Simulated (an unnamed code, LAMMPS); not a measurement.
**Free surface of ionic liquid triethylsulfonium formate with water at 340 K (81 atoms) in motion**

Wanted: a short trajectory of free surface of ionic liquid triethylsulfonium formate with water at 340 K (81 atoms) with its pair distributions.

Program: the unnamed code. Level of theory: Kohn-Sham DFT, PBE+D3(BJ), PAW (set soft_2), plane waves. Results are calculated unless marked as measured.

This is a report of a sequence of runs, with most program output left out.

### 1. The starting structure

The cell holds 81 atoms: 21 C, 3 S, 50 H and 7 O. Cell: a = 8.574 Å, b = 8.574 Å, c = 21.346 Å, α = 90.0°, β = 90.0°, γ = 90.0°. 3 triethylsulfonium, 3 formate, 1 H2O placed at random, at 1.02 g/cm³, as a film with 10 Å of vacuum; overlaps pushed apart, then 10 ps at 390 K with MMFF94 bonds, angles, torsions, charges and radii (Halgren, J. Comput. Chem. 17, 490 (1996)) in harmonic and 12-6 forms; SPC/E water (Berendsen, Grigera and Straatsma, J. Phys. Chem. 91, 6269 (1987)); charges of ions scaled by 0.8. Snapshot after 30 ps at 340 K and fixed volume. Vacuum lies along c.

What the set-up can't give: The network of contacts between molecules at the start is that of the classical potential that made the cell. Sampling is at Γ alone, for a cell whose shortest periodic width is 9 Å.

### 2. The classical run that made the cell

A classical potential supplies the starting structure, since it reaches far longer times than DFT.

This step: classical MD, MMFF94 bonds, angles, torsions, charges and radii (Halgren, J. Comput. Chem. 17, 490 (1996)) in harmonic and 12-6 forms; SPC/E water (Berendsen, Grigera and Straatsma, J. Phys. Chem. 91, 6269 (1987)); charges of ions scaled by 0.8 (LAMMPS 22 Jul 2025 - Update 4).

Input file in.lmp:

```
# free surface of ionic liquid triethylsulfonium formate with water
units real
atom_style full
boundary p p p
bond_style harmonic
angle_style harmonic
dihedral_style opls
improper_style harmonic
special_bonds lj 0 0 0.5 coul 0 0 0.75
read_data data.lmp
neigh_modify delay 0 every 1 check yes one 4000
comm_modify cutoff 12.0
timestep 0.5
thermo_style custom step time temp pe press density
thermo_modify norm yes
# push overlapping molecules apart
pair_style soft 2.6
pair_coeff * * 0.0
variable a equal ramp(1,60)
fix ad all adapt 1 pair soft a * * v_a
velocity all create 390 229674 mom yes dist gaussian
fix lim all nve/limit 0.03
fix lan all langevin 390 390 50 229675 zero yes
thermo 1000
run 3000 post no
unfix ad
pair_style lj/cut/coul/long 7.7
pair_modify mix arithmetic
pair_coeff 1 1 0.0678 3.3680   # C
pair_coeff 2 2 0.2681 3.6400   # S
pair_coeff 3 3 0.0216 2.5400   # H
pair_coeff 4 4 0.0763 3.0960   # O
pair_coeff 5 5 0.0678 3.4070   # C
pair_coeff 6 6 0.1553 3.1660   # O
# [... 20 lines left out ...]
compute msd all msd com yes
thermo 7500
fix md all nvt temp 340 340 100
run 30000 post no
print "== T340: mean square displacement over the hold $(c_msd[4]:%.2f) A^2"
unfix md
uncompute msd
write_dump all custom T340.dump id type xs ys zs modify sort id
```

Run with:

```sh
$ lmp -in in.lmp -log none -nocite
```

The input also reads data.lmp (atoms, bonds and types; not printed here).

### 3. Single point at the start

A single point comes first, to see the forces before anything moves.

Input file input.yaml:

```yaml
crystal:
  lattice:
    - [8.57364, 0.0, 0.0]
    - [0.0, 8.57364, 0.0]
    - [0.0, 0.0, 21.34624]
  atoms:
    - { symbol: C, position: [0.48119, 0.40165, 0.43835] }
    - { symbol: C, position: [0.50702, 0.48219, 0.50107] }
    - { symbol: S, position: [0.7172, 0.4592, 0.52765] }
    - { symbol: C, position: [0.6858, 0.58942, 0.59653] }
    - { symbol: C, position: [0.82171, 0.57515, 0.64112] }
    - { symbol: C, position: [0.69502, 0.27981, 0.56903] }
    - { symbol: C, position: [0.83784, 0.17119, 0.56167] }
    - { symbol: H, position: [0.57019, 0.44919, 0.40293] }
[... 69 atom lines left out ...]
    - { symbol: H, position: [0.85064, 0.23628, 0.98449] }
    - { symbol: O, position: [0.83198, 0.79678, 0.90082] }
    - { symbol: H, position: [0.8529, 0.8677, 0.93706] }
    - { symbol: H, position: [0.9237, 0.7974, 0.87189] }
kpoints:
  mp_grid: { grid: [1, 1, 1] }
hamiltonian:
  xc: pbe
  dispersion: d3bj
scf:
  occupations: { method: fermi_dirac, width: 0.025 }
output:
  forces: true
```

Run with:

```sh
$ dft run input.yaml --threads 4 --pin off --max-ram 8192MiB --backend cpu --events-out ev --progress --plain --runs-dir out
```

Elapsed: 5.5 s, on 4 threads of Arm Neoverse V2, shared host; peak memory 1.3 GiB.

The run gave:

- free energy: -12745.6963 eV
- free energy per atom: -157.3543 eV/atom
- SCF cycles: 10
- r.m.s. force component: 0.9289 eV/Å
- longest force: 3.332 eV/Å
- Fermi energy: -0.6146 eV

The r.m.s. force component of 0.93 eV/Å sets the starting point.

Neighbours are counted within 1.34 Å (H-C), 1.21 Å (H-O), 1.85 Å (C-C), 1.68 Å (C-O), 2.21 Å (C-S).

Length of the force by element and coordination:

```tsv
element	coordination	atoms	mean length of the force (eV/Å)	spread	least	most
C	all	21	1.83	0.715	0.919	3.33
C	3	3	2.05	0.370	1.76	2.57
C	4	18	1.80	0.752	0.919	3.33
H	all	50	1.17	0.709	0.229	3.31
O	all	7	1.22	0.280	0.783	1.53
O	1	6	1.29	0.233	0.888	1.53
O	2	1	0.783	0	0.783	0.783
S	all	3	2.78	0.264	2.57	3.16
```

### 4. Dynamics started at 340 K

Without a thermostat the total energy must stay constant, which tests forces and time step. The time step is 0.5 fs, short enough for the stretching of bonds to hydrogen.

input.yaml: that of step 3 with these lines changed.

```diff
@@ -16 +16,8 @@
   forces: true
+md:
+  timestep: 0.5
+  n_steps: 700
+  ensemble: nve
+  temperature: 340
+  initial_velocities: maxwell_boltzmann
+  seed: 5984
```

Elapsed: 32 min, on 4 threads; peak memory 1.3 GiB.

The program notes that it switched symmetry off.

The trajectory, sampled:

```tsv
time (fs)	T (K)	potential (meV/atom)	conserved (meV/atom)
0.0	340	0.0	0.00
23.5	441	-12.9	-0.01
46.5	419	-10.1	-0.04
70.0	419	-10.2	-0.08
93.5	384	-5.7	-0.06
116.5	465	-16.0	-0.06
140.0	427	-11.1	0.00
163.5	481	-18.0	-0.01
186.5	468	-16.3	-0.03
210.0	439	-12.7	-0.05
233.5	453	-14.4	-0.06
256.5	407	-8.6	0.00
280.0	392	-6.7	-0.01
303.5	460	-15.4	-0.08
326.5	427	-11.1	-0.05
350.0	413	-9.3	0.01
```

Mean square displacement from the first frame to the last: C 1.5 Å², S 1.3 Å², H 2.1 Å², O 2.9 Å².

Mean square displacement against time lag:

```tsv
time lag (fs)	C (Å²)	H (Å²)	O (Å²)	S (Å²)
0.5	2.3e-5	2.6e-4	2.2e-5	1.0e-5
15.0	0.0130	0.0830	0.0162	0.00782
22.0	0.0221	0.102	0.0321	0.0151
36.5	0.0507	0.217	0.0817	0.0337
51.0	0.0891	0.343	0.153	0.0550
65.5	0.134	0.490	0.246	0.0797
73.0	0.160	0.555	0.300	0.0937
87.5	0.216	0.673	0.412	0.121
102.0	0.276	0.766	0.538	0.153
109.5	0.312	0.816	0.608	0.172
124.0	0.387	0.894	0.745	0.213
138.5	0.467	0.960	0.887	0.255
153.0	0.551	1.05	1.04	0.298
160.0	0.592	1.07	1.11	0.321
175.0	0.683	1.16	1.27	0.378
```

The drift taken off is the plain mean over atoms, not the centre of mass, so with hydrogen in the cell the heavy atoms' values at short lags are too large.

Over the second half of 350 fs the temperature averages 438 K with swings of 21 K r.m.s. The conserved energy stays within 0.17 meV/atom, peak to peak. From first frame to last O has the largest mean square displacement, 2.9 Å² at the end; the farthest move is 3.37 Å. The mean temperature of 438 K lies well off the 340 K of the input: without a thermostat, the energy that the start releases heats the cell. The run spans 0.35 ps, too short for its means to be equilibrium values.

### 5. Structure statistics late in the run

The g(r) is a mean over the second half; what follows it is taken at the last frame.

Bonds before and after, by the cutoffs listed below:

```tsv
pair	bonds before	bonds after	mean before (Å)	mean after (Å)	spread before (Å)	spread after (Å)
H-C	48	48	1.088	1.103	0.035	0.038
H-O	2	2	1.000	0.959	0.000	0.002
C-C	9	9	1.516	1.537	0.015	0.041
C-O	6	6	1.260	1.276	0.018	0.031
C-S	9	9	1.842	1.813	0.038	0.034
```

Mean of 14 frames; normalised to the volume that the atoms fill. g(r), total and by pair (bins of 0.2 Å):

```tsv
r (Å)	total	H-H	H-C	H-O	H-S	C-C	C-O
0.90	0.16	0.00	0.00	1.51	0.00	0.00	0.00
1.10	5.71	0.00	17.40	1.18	0.00	0.00	0.33
1.30	0.54	0.01	0.04	0.00	0.00	0.00	11.54
1.50	0.60	0.13	0.00	0.08	0.00	8.07	0.00
1.70	1.21	2.75	0.00	0.48	0.00	0.06	0.00
1.90	1.04	1.65	0.07	1.03	0.00	0.00	0.00
2.10	1.19	0.39	2.34	2.67	0.14	0.00	0.00
2.30	1.41	1.00	1.81	0.73	6.43	0.00	0.00
2.50	1.00	1.64	0.27	1.06	3.69	0.00	0.04
2.70	1.06	1.29	0.73	1.02	1.23	0.55	0.21
2.90	1.23	1.14	1.10	1.08	2.29	1.61	0.96
3.10	1.25	1.40	1.13	1.42	1.86	0.35	1.77
3.30	0.93	0.83	0.94	1.30	0.83	0.95	1.37
3.50	0.98	0.88	1.04	1.16	0.86	0.96	1.37
3.70	1.11	0.99	1.16	1.41	1.59	0.92	1.39
3.90	1.15	1.17	1.09	1.46	0.53	1.27	1.77
4.10	1.11	1.10	1.13	1.19	0.41	1.48	1.65
4.30	1.06	1.03	1.12	1.14	0.53	1.41	0.94
4.50	1.11	1.18	1.19	1.03	0.42	1.18	1.14
4.70	1.10	1.16	1.11	1.01	0.49	1.50	1.19
4.90	1.14	1.16	1.17	1.19	0.70	1.23	1.27
5.10	1.05	1.05	1.11	1.02	0.75	1.04	1.12
5.30	0.93	0.93	0.95	1.07	0.56	0.67	1.11
5.50	0.97	0.95	0.99	1.09	0.89	0.80	1.09
5.70	0.99	0.97	0.95	1.08	1.41	0.77	1.18
5.90	1.00	1.04	0.91	1.08	1.24	0.96	0.93
6.10	0.94	1.02	0.84	0.89	1.06	0.95	0.99
6.30	0.91	0.98	0.85	0.87	1.00	0.82	0.77
```

Bonds by pair of elements; cutoffs follow the first minimum of g(r), held within bounds set by covalent radii, and pairs that aren't listed don't count as bonded:

```tsv
pair A-B	cutoff (Å)	bonds	mean length (Å)	spread (Å)	shortest (Å)	B about A	A about B
H-C	1.34	48	1.10	0.038	1.03	0.96	2.29
H-O	1.21	2	0.959	0.002	0.957	0.04	0.286
C-C	1.85	9	1.54	0.041	1.48	0.857	0.857
C-O	1.73	6	1.28	0.031	1.25	0.286	0.857
C-S	2.21	9	1.81	0.034	1.76	0.429	3
```

How many atoms have how many bonded neighbours:

```tsv
element	mean	1	2	3	4
C	3.86	0	0	3	18
H	1	50	0	0	0
O	1.14	6	1	0	0
S	3	0	0	3	0
```

Bond angles, per cent of each kind in bins of 5°:

```tsv
angle (°)	C-C-H	H-C-H	H-C-S
90–95	0.0	2.8	0.0
95–100	4.4	13.9	27.8
100–105	4.4	2.8	33.3
105–110	26.7	47.2	11.1
110–115	44.4	25.0	16.7
115–120	13.3	8.3	11.1
120–125	6.7	0.0	0.0
```

Bond angles (no mean is given where the spread exceeds 20°):

```tsv
angle	count	mean (°)	spread (°)
C-C-H	45	111	5.7
H-C-H	36	108	6
H-C-S	18	105	7.1
C-C-S	9	113	4.2
C-S-C	9	106	4.7
```

Bond length by coordination (bonds to H left out):

```tsv
element	coordination	atoms	mean bond length (Å)
C	3	3	1.28
C	4	18	1.63
O	1	6	1.28
```

With the cutoffs above, 86 % of C atoms have 4, all H atoms have 1, 86 % of O atoms have 1 and all S atoms have 3 bonded neighbours. The C-C-H angle averages 111° with a spread of 6°.

### 6. Single point at the last frame

The last frame is solved once more, with the analyses that the dynamics left out.

Input file input.yaml:

```yaml
crystal:
  lattice:
    - [8.57364, 0.0, 0.0]
    - [0.0, 8.57364, 0.0]
    - [0.0, 0.0, 21.34624]
  atoms:
    - { symbol: C, position: [0.48346, 0.34049, 0.49957] }
    - { symbol: C, position: [0.5305, 0.48289, 0.53641] }
    - { symbol: S, position: [0.7217, 0.46034, 0.57362] }
    - { symbol: C, position: [0.74374, 0.6469, 0.61552] }
    - { symbol: C, position: [0.90605, 0.66696, 0.64599] }
    - { symbol: C, position: [0.70387, 0.30722, 0.63044] }
    - { symbol: C, position: [0.84385, 0.18616, 0.6339] }
    - { symbol: H, position: [0.55561, 0.33505, 0.45564] }
[... 69 atom lines left out ...]
    - { symbol: H, position: [0.72813, 0.01735, 0.04354] }
    - { symbol: O, position: [0.77393, 0.7614, 0.88088] }
    - { symbol: H, position: [0.76766, 0.83971, 0.9127] }
    - { symbol: H, position: [0.84688, 0.78773, 0.84838] }
kpoints:
  mp_grid: { grid: [1, 1, 1] }
hamiltonian:
  xc: pbe
  dispersion: d3bj
scf:
  occupations: { method: fermi_dirac, width: 0.025 }
output:
  forces: true
  populations: intrinsic
  dos:
    method: { smearing: { sigma: 0.08 } }
    de: 0.1
    projected: { site_lists: { C: [C], H: [H], O: [O], S: [S] } }
  eigenvalues: true
  write_density: true
  write_potential: true
  volumetric_format: npy
  elf: true
```

It took 8.8 s on 4 threads; peak memory 1.3 GiB; 33 s of CPU time.

The program notes that the exchange-correlation potential is rough where the density is thin.

The run gave:

```yaml
free_energy: -12746.4486 eV
free_energy_per_atom: -157.3636 eV/atom
scf_cycles: 10
r_m_s_force_component: 0.996 eV/Å
longest_force: 4.117 eV/Å
fermi_energy: -0.5866 eV
spacing_of_highest_filled_and_lowest_empty_level: 3.004 eV
```

Neighbours are counted within 1.34 Å (H-C), 1.21 Å (H-O), 1.85 Å (C-C), 1.73 Å (C-O), 2.21 Å (C-S), the cutoffs taken from the dynamics.

Length of the force by element and coordination:

```tsv
element	coordination	atoms	mean length of the force (eV/Å)	spread	least	most
C	all	21	2.32	1.00	0.773	4.12
C	3	3	2.19	0.364	1.69	2.56
C	4	18	2.35	1.07	0.773	4.12
H	all	50	1.12	0.619	0.232	2.82
O	all	7	1.44	0.980	0.350	2.69
O	1	6	1.23	0.903	0.350	2.51
O	2	1	2.69	0	2.69	2.69
S	all	3	0.915	0.356	0.480	1.35
```

Intrinsic-atomic-orbital charges by element and coordination:

```tsv
element	coordination	atoms	mean charge (e)	spread	least	most
C	all	21	-0.361	0.296	-0.569	0.362
C	3	3	0.352	0.0116	0.336	0.362
C	4	18	-0.479	0.06	-0.569	-0.391
H	all	50	0.198	0.054	0.0418	0.381
O	all	7	-0.646	0.0904	-0.862	-0.586
O	1	6	-0.610	0.0217	-0.642	-0.586
O	2	1	-0.862	0	-0.862	-0.862
S	all	3	0.738	0.0476	0.701	0.805
```

States in the cell by windows of 1 eV, zero at the Fermi level; the larger projections on atomic orbitals stand beside the total:

```tsv
from (eV)	to (eV)	total	C p	H s	O p	S p	C s
-18	-17	0.0	0.0	0.0	0.0	0.0	0.0
-17	-16	10.2	0.6	2.5	0.0	0.7	6.2
-16	-15	1.9	0.1	0.5	0.0	0.1	1.1
-15	-14	5.9	1.0	1.4	0.0	0.0	2.6
-14	-13	4.0	0.7	1.3	0.0	0.3	1.6
-13	-12	8.0	1.4	2.6	0.0	0.6	3.3
-12	-11	6.0	1.7	1.7	0.0	0.3	1.4
-11	-10	1.8	0.3	0.4	0.7	0.0	0.2
-10	-9	15.2	6.9	3.4	1.5	1.3	1.0
-9	-8	17.4	10.5	4.0	0.6	1.7	0.3
-8	-7	14.2	8.5	3.3	1.4	0.3	0.1
-7	-6	29.2	15.7	6.4	4.5	1.1	0.1
-6	-5	28.8	14.1	7.0	4.8	1.8	0.1
-5	-4	11.4	3.6	2.6	1.9	2.7	0.1
-4	-3	0.8	0.0	0.0	0.8	0.0	0.0
-3	-2	9.1	0.2	0.1	8.7	0.0	0.0
-2	-1	10.0	0.2	1.0	8.5	0.0	0.1
-1	1	0.0	0.0	0.0	0.0	0.0	0.0
1	2	5.4	1.5	0.5	0.0	1.8	0.6
2	3	15.6	3.2	2.9	0.2	2.4	1.8
3	4	22.4	5.3	4.4	1.8	0.8	1.6
4	5	28.2	3.8	6.4	0.4	0.3	1.6
```

The curve was stored every 0.100 eV, coarse against its broadening of 0.08 eV, so these counts are rough.

Between -23 and -18 eV lie 20 more states.

The levels nearest the highest filled one (over half full), pooled over k-points and spins:

```tsv
level less the highest filled one (eV)	occupation
-0.621	2
-0.452	2
-0.285	2
-0.241	2
-0.0555	2
0	2
3.00	0
3.15	0
3.44	0
3.57	0
3.60	0
3.67	0
```

Planar average of the electrostatic potential energy along the normal, with the Fermi level as zero, after a running mean with a triangular window 4 Å wide at its base:

```tsv
height (Å)	potential energy (eV)
0.0	-1.54
0.6	-0.50
1.2	0.85
1.8	2.03
2.4	2.78
3.0	3.12
3.7	3.23
4.3	3.26
4.9	3.28
5.5	3.29
6.1	3.31
6.7	3.32
7.3	3.33
7.9	3.33
8.4	3.27
9.0	3.09
9.6	2.70
10.2	2.10
11.0	1.10
11.6	0.28
12.2	-0.49
12.7	-0.89
13.3	-0.77
13.9	-0.04
14.5	0.88
15.1	1.15
15.7	0.52
16.3	-0.88
16.9	-2.10
17.5	-2.42
18.2	-1.73
18.8	-1.05
19.4	-0.95
20.0	-1.41
20.6	-1.81
21.2	-1.69
```

ELF in the cb plane at fractional x = 0.722, with atoms of S and C and H and O within 0.2 Å of it. It is the smooth field of the valence electrons, not physical close to the nuclei.

Ten even steps from '0' (0.00 × 1e-1) to '9' (9.88 × 1e-1), each cell a mean:
```
00000000000000000001345310000000000000000001
00000000000000000001356520000000000000000000
00000000000000000001356520000100000000002343
00000000000000000001244211000000000000025777
00000000000000000000111256410000000000036887
00000000000000000000002799852100000000036888
00000000000000000000003999855520000000015888
00000000000000000000001688537740000021002577
00000000000000000000000256348851000487200022
00000000000000000000002468766630001698300000
00000000000000000000136668853200000465213431
00000000000000000000268514751000000011246763
00000000000000000000379612763244100001355664
00000000000000000000278757976799400112541477
00000000000000111000147778866999403666774689
00000000000000122100013335522798217988887689
00000000000000112100000013544553028983575346
00000000000000000000000002566420039972364100
00000000000000000000000001244310027875663100
00000000000000000000000000122231003566752000
00000000000000000000000000011342000123321100
00000000000000000000000000000110000000001100
00000000000000000001222100000000000000000001
```
Columns run along c (16.0 Å, from fractional 0.16 to 0.91 of the cell), rows up along b (8.6 Å). Atoms in or near the plane, at fractional coordinates: S at (0.57, 0.46), C at (0.62, 0.65), C at (0.63, 0.31), H at (0.58, 0.73), C at (0.85, 0.40).

Valence density in the cb plane at fractional x = 0.722, with atoms of S and C and H and O within 0.2 Å of it. It is the smooth field of the valence electrons, not physical close to the nuclei.

Ten steps, logarithmic in the rise over the least value, from '0' (0.0 e/Å³) to '9' (1.9 e/Å³), each cell a mean:
```
77764200000000000000000000000133332111111001
55542100000000000000000000001234432111111000
32221000000000000000000000001234442212110000
11100000000000000000000000000134443322210000
00000000000000000000000000000123456543211000
00000000000000000000000000000012578765421000
00000000000000000000000000000012589998642100
00000000000000000000000000000012478999863100
00000000000000000000000000000012468999863100
00000000000000000000000000000124578888642100
00000000000000000000000000000246789876431000
00000000000000000000000000001247878875321100
00000000000000000000000000001257877886543211
00000000000000000000000000001246888987765321
00000000000000000000000000000135678899987533
00000000000000000000000000000113456899987434
00000000000000000000000000000001235799975335
00000000000000000000000000000000124688754235
11110000000000000000000000000000013566643224
33321000000000000000000000000000012345443223
56553100000000000000000000000000012233333212
78874200000000000000000000000011111122222111
88985210000000000000000000000112221111111111
```
Columns run along c (16.0 Å, from fractional 0.00 to 0.75 of the cell), rows up along b (8.6 Å). Atoms in or near the plane, at fractional coordinates: S at (0.57, 0.46), C at (0.62, 0.65), C at (0.63, 0.31), H at (0.58, 0.73), H at (0.04, 0.02).

Mean intrinsic-atomic-orbital charges: C -0.36, H +0.20, O -0.65, S +0.74 e.

The surroundings of C27, which bears the longest force, nearest first, numbered as they follow in the input and with coordinates relative to it.

```tsv
atom	x	y	z	distance (Å)	bonds	intrinsic-atomic-orbital charge (e)	Fx	Fy	Fz (eV/Å)
C27	0.00	0.00	0.00	0.00	4	-0.50	-3.66	-1.69	-0.83
H37	0.37	0.26	-1.02	1.11	1	0.19	0.07	0.09	0.84
H38	-0.16	-1.13	0.11	1.15	1	0.19	1.12	1.00	-0.06
H39	-1.13	0.18	0.01	1.15	1	0.17	1.08	0.46	-0.43
C26	0.57	0.60	1.23	1.48	4	-0.46	0.32	0.40	-1.21
H35	1.61	0.41	1.18	2.04	1	0.22	1.39	-0.15	0.76
H36	0.10	0.20	2.11	2.12	1	0.23	-0.07	-0.48	0.77
S25	0.43	2.37	1.48	2.83	3	0.80	-0.27	0.16	0.36
H41	-1.70	2.44	0.28	2.99	1	0.23	-0.05	-0.33	-2.03
H66	-0.53	-2.10	-2.13	3.04	1	0.18	-0.65	0.26	-0.06
H59	2.31	1.37	-1.59	3.13	1	0.19	0.26	-0.24	-0.53
H43	-2.26	0.94	2.08	3.21	1	0.19	-0.29	-0.47	-0.26
C28	-1.27	2.75	1.18	3.25	4	-0.47	-0.33	-1.59	2.04
```

The column of bonds counts only the pairs H-C within 1.34 Å, H-O within 1.21 Å, C-C within 1.85 Å, C-O within 1.73 Å, C-S within 2.21 Å; other neighbours, such as metal atoms beside each other in a compound, aren't counted, and periodic images can show an atom twice.

### 7. Results

```yaml
mean_temperature_second_half: 437.9 K
temperature_swing_second_half: 21 K
slope_of_the_conserved_energy_against_time_by_least_squares: -0.0033 meV/atom/ps
free_energy_per_atom: -157.3636 eV/atom
r_m_s_force_component: 0.996 eV/Å
spacing_of_highest_filled_and_lowest_empty_level: 3.004 eV
wall_time_of_the_3_dft_runs: 32 min
```

What this shows: Over the second half of 350 fs the temperature averages 438 K with swings of 21 K r.m.s. The conserved energy stays within 0.17 meV/atom, peak to peak. The mean temperature of 438 K lies well off the 340 K of the input: without a thermostat, the energy that the start releases heats the cell. The run spans 0.35 ps, too short for its means to be equilibrium values. With the cutoffs above, 86 % of C atoms have 4, all H atoms have 1, 86 % of O atoms have 1 and all S atoms have 3 bonded neighbours. The highest filled and lowest empty levels differ by 3.00 eV (at Γ alone); a semilocal functional tends to put such gaps too low.

**Limits.** The network of contacts between molecules at the start is that of the classical potential that made the cell; DFT moved the atoms only locally, and no bond changed.

[Logs are printed without paths, hosts, clocks, repeated set-up lines and the standing remarks that a program may print on its own settings, such as how far it seeks lower states.]

[Hosts, paths, dates, database ids (printed as entryN), source tags and the programs' standing remarks are cut or masked in the printed files.]

[The MMFF94 radii named for the starting cell were scaled by 0.96; in molecules described by MMFF94, hydrogen bound to N, O or S took a small fixed 12-6 site in their place.]
